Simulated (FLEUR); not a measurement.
# Collinear magnetic orders of GdTe with FLEUR, part 3 of 3

Aim: find out whether GdTe carries moments, and which collinear order costs least.

FLEUR MaX-R8.1; PBEsol with U = 6.7 eV, J = 0.7 eV on Gd f; all-electron FLAPW, Dirac cores, scalar-relativistic bands.

So far, largest spin moment in the muffin-tin sphere (μB): step 2 (start 1: ferro +) 7.16; step 3 (start 2: antiferro q=(0,0,1/2) +-) 7.23; step 4 (start 3: antiferro q=(0,1/2,1/2) +-) 7.15.

## (6) Spin–orbit coupling, moments along [001]

Level of this step: PBEsol with U = 6.7 eV, J = 0.7 eV on Gd f; all-electron FLAPW, Dirac cores, scalar-relativistic bands with spin-orbit coupling (FLEUR).

Spin–orbit coupling ties the spins to the lattice and lets orbital moments form.

A new self-consistent run of the start antiferro q=(0,0,1/2) +-, with the moments along z. Here n_mmp_mat seeds f states of whole m by Hund's three rules. The k list default-1 (kpts.xml, not shown) is a Γ-centred 6×6×3 mesh.

inp.xml reads:

```
<?xml version="1.0" encoding="UTF-8" standalone="no"?>
<fleurInput fleurInputVersion="0.39">
   <comment>
      GdTe
   </comment>
   <calculationSetup>
      <cutoffs Kmax="3.6" Gmax="10.8" GmaxXC="10.8" numbands="148"/>
      <scfLoop itmax="130" minDistance="0.0001" maxIterBroyd="15" imix="Anderson" alpha="0.05" precondParam="0.0" spinf="2.0" sdNocoIR="T"/>
      <coreElectrons ctail="T" frcor="F" kcrel="0" coretail_lmax="0"/>
      <xcFunctional name="PBEs" relativisticCorrections="F"/>
      <magnetism jspins="2"/>
      <soc l_soc="T" theta="0.0" phi="0.0" spav="F"/>
      <expertModes spex="0" secvar="F"/>
      <geometryOptimization l_f="F" forcealpha="1.0" forcemix="BFGS" epsdisp="0.00001" epsforce="0.00001"/>
      <ldaU l_linMix="F" mixParam="0.05" spinf="1.0"/>
   </calculationSetup>
   <cell>
      <bzIntegration valenceElectrons="68.0" mode="hist" fermiSmearingEnergy="0.00293995">
         <kPointListSelection listName="default-1"/>
         <xi:include xmlns:xi="http://www.w3.org/2001/XInclude" href="kpts.xml"> </xi:include>
      </bzIntegration>
      <xi:include xmlns:xi="http://www.w3.org/2001/XInclude" href="sym.xml"> </xi:include>
      <bulkLattice scale="1.0">
         <bravaisMatrix>
            <row-1>    0.0000000000000000     5.8825827481224611     5.8825827481224611</row-1>
            <row-2>    5.8825827481224611     0.0000000000000000     5.8825827481224611</row-2>
            <row-3>   11.7651654962449221    11.7651654962449221     0.0000000000000000</row-3>
         </bravaisMatrix>
      </bulkLattice>
   </cell>
   <atomSpecies>
      <species name="Gadolinium7.000" element="Gd" atomicNumber="64">
         <mtSphere radius="2.8" gridPoints="925" logIncrement="0.014"/>
         <atomicCutoffs lmax="10" lnonsphr="8"/>
         <electronConfig flipSpins="F">
            <coreConfig>(1s1/2) (2s1/2) (2p1/2) (2p3/2) (3s1/2) (3p1/2) (3p3/2) (4s1/2) (3d3/2) (3d5/2) (4p1/2) (4p3/2) (4d3/2) (4d5/2)</coreConfig>
            <valenceConfig>(5s1/2) (5p1/2) (5p3/2) (6s1/2) (4f5/2) (4f7/2) (5d3/2) (5d5/2)</valenceConfig>
            <stateOccupation state="(4f5/2)" spinUp="2.5" spinDown="0.5"/>
            <stateOccupation state="(4f7/2)" spinUp="4.0" spinDown="0.0"/>
            <stateOccupation state="(5d3/2)" spinUp="0.4" spinDown="0.0"/>
            <stateOccupation state="(5d5/2)" spinUp="0.6" spinDown="0.0"/>
         </electronConfig>
         <energyParameters s="6" p="6" d="5" f="4"/>
         <ldaU l="3" U="6.7" J="0.7" l_amf="F"/>
         <lo type="SCLO" l="0" n="5" eDeriv="0"/>
         <lo type="SCLO" l="1" n="5" eDeriv="0"/>
      </species>
      <species name="Gadolinium-7.000" element="Gd" atomicNumber="64">
         <mtSphere radius="2.8" gridPoints="925" logIncrement="0.014"/>
         <atomicCutoffs lmax="10" lnonsphr="8"/>
         <electronConfig flipSpins="F">
            <coreConfig>(1s1/2) (2s1/2) (2p1/2) (2p3/2) (3s1/2) (3p1/2) (3p3/2) (4s1/2) (3d3/2) (3d5/2) (4p1/2) (4p3/2) (4d3/2) (4d5/2)</coreConfig>
            <valenceConfig>(5s1/2) (5p1/2) (5p3/2) (6s1/2) (4f5/2) (4f7/2) (5d3/2) (5d5/2)</valenceConfig>
            <stateOccupation state="(4f5/2)" spinUp="0.5" spinDown="2.5"/>
            <stateOccupation state="(4f7/2)" spinUp="0.0" spinDown="4.0"/>
            <stateOccupation state="(5d3/2)" spinUp="0.0" spinDown="0.4"/>
            <stateOccupation state="(5d5/2)" spinUp="0.0" spinDown="0.6"/>
         </electronConfig>
         <energyParameters s="6" p="6" d="5" f="4"/>
         <ldaU l="3" U="6.7" J="0.7" l_amf="F"/>
         <lo type="SCLO" l="0" n="5" eDeriv="0"/>
         <lo type="SCLO" l="1" n="5" eDeriv="0"/>
      </species>
      <species name="Tellurium (Te)" element="Te" atomicNumber="52">
         <mtSphere radius="2.8" gridPoints="925" logIncrement="0.014"/>
         <atomicCutoffs lmax="10" lnonsphr="8"/>
         <electronConfig flipSpins="F">
            <coreConfig>(1s1/2) (2s1/2) (2p1/2) (2p3/2) (3s1/2) (3p1/2) (3p3/2) (4s1/2) (3d3/2) (3d5/2) (4p1/2) (4p3/2)</coreConfig>
            <valenceConfig>(5s1/2) (4d3/2) (4d5/2) (5p1/2) (5p3/2)</valenceConfig>
            <stateOccupation state="(5p1/2)" spinUp="0.666667" spinDown="0.666667"/>
            <stateOccupation state="(5p3/2)" spinUp="1.333333" spinDown="1.333333"/>
         </electronConfig>
         <energyParameters s="5" p="5" d="5" f="4"/>
         <lo type="SCLO" l="2" n="4" eDeriv="0"/>
      </species>
   </atomSpecies>
   <atomGroups>
      <atomGroup species="Gadolinium7.000">
         <relPos label="                   1">.0000000000 .0000000000 .0000000000</relPos>
         <force calculate="T" relaxXYZ="TTT"/>
      </atomGroup>
      <atomGroup species="Gadolinium-7.000">
         <relPos label="                   2">.0000000000 .0000000000 1.000/2.000</relPos>
         <force calculate="T" relaxXYZ="TTT"/>
      </atomGroup>
      <atomGroup species="Tellurium (Te)">
         <relPos label="                   3">1.000/2.000 1.000/2.000 1.000/4.000</relPos>
         <relPos label="                   4">1.000/2.000 1.000/2.000 -1.000/4.000</relPos>
         <force calculate="T" relaxXYZ="TTT"/>
      </atomGroup>
   </atomGroups>
   <output dos="F" band="F" slice="F">
      <bandDOS minEnergy="-.5*Htr" maxEnergy="0.5*Htr" sigma="0.015" storeEVData="T"/>
      <plotting iplot="0" polar="F">
         <plot TwoD="T" vec1="  1.0  0.0  0.0" vec2="  0.0  1.0  0.0" vec3="  0.0  0.0  1.0" zero="  0.0  0.0  0.0" file="plot"/>
      </plotting>
      <moessbauerParams electricFieldGradient="F" isomerShift="F" coreHyperfine="F" valenceHyperfine="F"/>
   </output>
</fleurInput>
```

crystal.txt reads:

```
GdTe
&input film=F cartesian=F /
0.00000000000  3.11292873160  3.11292873160
3.11292873160  0.00000000000  3.11292873160
6.22585746320  6.22585746320  0.00000000000
1.8897261246
1.0 1.0 1.0

4
64 0.00000000000  0.00000000000  0.00000000000 : 7.000
64 0.00000000000  0.00000000000  0.50000000000 : -7.000
52 0.50000000000  0.50000000000  0.25000000000
52 0.50000000000  0.50000000000  0.75000000000

&soc 0.0000000 0.0000000 /
&kpt div1=6 div2=6 div3=3 gamma=T /
```

Run with:

```sh
$ OMP_NUM_THREADS=1 inpgen -f crystal.txt > inpgen.log  # inp.xml is then edited as shown
$ OMP_NUM_THREADS=1 mpirun -n 4 fleur_MPI > fleur.log
```

Log:

```text
[banner, memory and clock lines left out]
Welcome to FLEUR        (www.flapw.de)
      MaX-Release 8.1          (www.max-centre.eu)

 ========== k-point set info ==========
 Selected k-point list: default-1
 k-point list type: mesh
 6 x 6 x 3
 Number of k points: 56

 [... set-up left out ...]
 Iteration:     1   Distance:      20.02454907 me/bohr^3
 Iteration:     2   Distance:      19.11381466 me/bohr^3
 Iteration:     3   Distance:       3.02219235 me/bohr^3
 Iteration:     4   Distance:       1.11779578 me/bohr^3
 Iteration:     5   Distance:       0.56518967 me/bohr^3
 Iteration:     6   Distance:       0.15481608 me/bohr^3
 Iteration:     7   Distance:       0.12682653 me/bohr^3
 Iteration:     8   Distance:       0.07257355 me/bohr^3
 Iteration:     9   Distance:       0.01700176 me/bohr^3
 Iteration:    10   Distance:       0.01456885 me/bohr^3
 Iteration:    11   Distance:       0.00350275 me/bohr^3
 Iteration:    12   Distance:       0.00394880 me/bohr^3
 Iteration:    13   Distance:       0.00055798 me/bohr^3
 Iteration:    14   Distance:       0.00044040 me/bohr^3
 Iteration:    15   Distance:       0.00014728 me/bohr^3
 Iteration:    16   Distance:       0.00012652 me/bohr^3
 Iteration:    17   Distance:       0.00005619 me/bohr^3

 ********************************************************************
 Run finished successfully
 Stop message:
   all done
 ********************************************************************

--- out.xml (last complete iteration) ---
<iteration numberForCurrentRun="   17" overallNumber="   17">
         [... left out ...]
         <bandgap value="0.0040374559" units="eV"/>
         <sumValenceSingleParticleEnergies value="-30.1049277761" units="Htr"/>
         <FermiEnergy value="0.3317847957" units="Htr"/>
         [... left out ...]
         <magneticMomentsInMTSpheres units="muBohr">
            <globalMagMoment atomType="1" vec="0.00000   0.00000   7.21780"/>
            <globalMagMoment atomType="2" vec="0.00000   0.00000  -7.21780"/>
            <globalMagMoment atomType="3" vec="0.00000   0.00000   0.00000"/>
         </magneticMomentsInMTSpheres>
         <orbitalMomentsInMTSpheres units="muBohr">
            <globalMagMoment atomType="1" vec="-0.00215  -0.00215  -0.01842"/>
            <globalMagMoment atomType="2" vec="0.00215   0.00215   0.01842"/>
            <globalMagMoment atomType="3" vec="0.00000   0.00000   0.00000"/>
         </orbitalMomentsInMTSpheres>
         [... left out ...]
         <totalEnergy value="   -36141.7110562358" units="Htr">
            <sumOfEigenvalues value="   -22130.9706767100">
               <coreElectrons value="-22100.8657489339"/>
               <valenceElectrons value="-30.1049277761"/>
            </sumOfEigenvalues>
         [... left out ...]
            <freeEnergy value="-36141.7125624732"/>
            <extrapolationTo0K value="-36141.7118093545"/>
         </totalEnergy>
         [... left out ...]
         <ldaUDensityMatrixConvergence>
            <distance spin="1" distance="0.000002"/>
            <distance spin="2" distance="0.000002"/>
         </ldaUDensityMatrixConvergence>
         <densityConvergence units="me/bohr^3">
            <chargeDensity spin="1" distance="0.0000381606"/>
            <chargeDensity spin="2" distance="0.0000382350"/>
            <overallChargeDensity distance="0.0000517608"/>
            <spinDensity distance="0.0000561883"/>
         </densityConvergence>
      </iteration>
```

Run time: 4.4 min. Hardware: 4 MPI ranks of Intel Xeon 6975P-C (Granite Rapids), shared host; peak memory 1.1 GiB; 18 min of CPU time.

Spin moment in the muffin-tin sphere by atom:

| atom | spin moment in the muffin-tin sphere (μB) |
| --- | --- |
| Gd1 | 7.22 |
| Gd2 | -7.22 |
| Te3 | 0.00 |
| Te4 | 0.00 |

Read from the output:

```
free energy                                                       : -983466.1001 eV
program's band gap on this mesh (in a metal only a level spacing) : 0.004037 eV
magnetization                                                     : 0 μB
final state                                                       : antiferromagnetic
orbital moment along the spin                                     : -0.01842 μB
```

Orbital moment in the sphere, along the spin axis by atom:

| atom | orbital moment in the sphere, along the spin axis (μB) |
| --- | --- |
| Gd1 | -0.0184 |
| Gd2 | 0.0184 |
| Te3 | 0.0000 |
| Te4 | 0.0000 |

## (7) Summary of results

```json
{
  "lowest state found": "antiferromagnetic (typed antiferro q=(0,0,1/2) +-)",
  "largest site spin moment": "7.23 μB",
  "next finished state": "antiferromagnetic, 25.1 meV a seeded atom higher",
  "orbital moment on the atom of largest spin, along its spin (spin–orbit run)": "-0.0184 μB",
  "spin plus orbital moment": "Gd 7.20 μB"
}
```

The lowest state found is antiferromagnetic, reached from the start antiferro q=(0,0,1/2) +-, with moments up to 7.23 μB. The next finished state costs 25 meV a seeded atom. The shell is near half filling, where Hund's rules give no orbital moment. Only 3 starts were tried; other patterns of signs, canted and longer-period orders were not. The f shell is half filled, so the spin-only picture is fair.

[Logs and program files are shortened in this print: banners, set-up blocks, solver, clock and traceback lines can be left out without a mark of their own.]

[Logs are printed without paths, hosts, clocks, repeated set-up lines and the standing remarks that a program may print on its own settings, such as how far it seeks lower states.]

[Hosts, paths, dates, database ids (printed as entryN), source tags and the programs' standing remarks are cut or masked in the printed files.]

[Where a cell is said to come from a database of computed structures, the database is the Materials Project.]
